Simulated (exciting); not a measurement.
Consider BaF2 (Frankdicksonite), space group Fm-3m.

```
Ba F
1.0
     0.00000    3.10005    3.10005
     3.10005    0.00000    3.10005
     3.10005    3.10005    0.00000
Ba F
1 2
Direct
  0.00000 0.00000 0.00000
  0.75000 0.75000 0.75000
  0.25000 0.25000 0.25000
```

Absorber: atom 1, with 8 F at 2.68 Å (cubic, site symmetry m-3m). Method: exciting, all-electron LAPW+lo, LDA, spinor conduction states, exchange and screened direct term (singlet BSE), 2×2×1 shifted k points, 40 conduction spinor bands, |G+q| up to 4 bohr⁻¹ (3.2 in the exchange term), full RPA screening with nempty = 58, Lorentzian half width 0.39 eV.

Predict the Ba M₄,₅ near-edge structure at this level.

Bound core exciton? Yes on this mesh: the first bright state (over 5 % of the brightest) lies at -7.69 eV from the Kohn–Sham onset and at -8.45 eV from the lowest bare transition of its own mesh; weaker or dark states reach down to -8.67 eV. Maxima (height): -7.3 eV (1.00) and 8.0 eV (0.64).

Energy from the Kohn–Sham onset, core level to the lowest empty state found on the meshes used; Im ε in relative units:

```tsv
E (eV)	Im ε
-10.75	0.02
-10.50	0.02
-10.25	0.02
-10.00	0.03
-9.75	0.03
-9.50	0.04
-9.25	0.05
-9.00	0.07
-8.75	0.11
-8.50	0.16
-8.25	0.21
-8.00	0.31
-7.75	0.49
-7.50	0.79
-7.25	0.99
-7.00	0.70
-6.75	0.38
-6.50	0.21
-6.25	0.14
-6.00	0.09
-5.75	0.07
-5.50	0.05
-5.25	0.04
-5.00	0.03
-4.75	0.03
-4.50	0.02
-4.25	0.02
-4.00	0.02
-3.75	0.01
-3.50	0.01
-3.25	0.01
-3.00	0.01
-2.75	0.01
-2.50	0.01
-2.25	0.01
-2.00	0.01
-1.75	0.01
-1.50	0.01
-1.25	0.01
-1.00	0.01
-0.75	0.01
-0.50	0.01
-0.25	0.01
0.00	0.01
0.25	0.01
0.50	0.01
0.75	0.01
1.00	0.01
1.25	0.01
1.50	0.01
1.75	0.01
2.00	0.01
2.25	0.01
2.50	0.01
2.75	0.01
3.00	0.01
3.25	0.01
3.50	0.01
3.75	0.01
4.00	0.01
4.25	0.01
4.50	0.01
4.75	0.02
5.00	0.02
5.25	0.02
5.50	0.02
5.75	0.03
6.00	0.04
6.25	0.05
6.50	0.07
6.75	0.10
7.00	0.17
7.25	0.27
7.50	0.40
7.75	0.55
8.00	0.64
8.25	0.53
8.50	0.31
8.75	0.18
9.00	0.12
9.25	0.09
9.50	0.07
9.75	0.05
10.00	0.04
10.25	0.03
10.50	0.03
10.75	0.03
11.00	0.02
11.25	0.02
11.50	0.02
11.75	0.01
12.00	0.01
12.25	0.01
12.50	0.01
12.75	0.01
13.00	0.01
13.25	0.01
13.50	0.01
13.75	0.01
14.00	0.01
14.25	0.01
14.50	0.01
14.75	0.00
15.00	0.00
15.25	0.00
15.50	0.00
15.75	0.00
16.00	0.00
16.25	0.00
16.50	0.00
```

A mesh of 4 points doesn't converge binding energies, and the weak maxima beyond the white lines are largely noise of the mesh. The 3d–f Coulomb and exchange terms need higher kernel cutoffs, and a higher angular limit than lmaxemat = 3, so the multiplet shape isn't converged and the effect of exchange is likely too small. The zero comes from the unshifted 4×4×4 ground-state mesh; it is exact only where the band minimum lies on that mesh. The Kohn–Sham onset, 753 eV, is no photon energy (tabulated edge of the element: 780.5 eV): the scale needs a rigid shift. Bands and screening come from semilocal DFT, whose small gap overscreens. Charge-transfer satellites and vibrations lie outside this two-particle theory. The structure is a published determination, not relaxed.

Measured cost of this study's runs, whether or not they are used above (exciting, LDA, LAPW, spin-orbit, BaF2, 3 atoms), on shared hosts:

| run | k-mesh | empty bands | hardware | runs | wall time |
| --- | --- | --- | --- | --- | --- |
| SCF | 4×4×4 | – | 8 MPI ranks of Arm Neoverse N1 | 2 | 80 to 94 s each |
| core-level BSE | 2×2×1 | 40 | 4 MPI ranks × 2 threads of Arm Neoverse N1 | 1 | 1.6 h |

Each time is that of one step. Some steps read the files of earlier runs, which need not all be listed here.

[Banner, clock and machine lines of the logs are left out without a mark of their own.]

[Logs are printed without paths, hosts, clocks, repeated set-up lines and the standing remarks that a program may print on its own settings, such as how far it seeks lower states.]

[Hosts, paths, dates, database ids (printed as entryN), source tags and the programs' standing remarks are cut or masked in the printed files.]
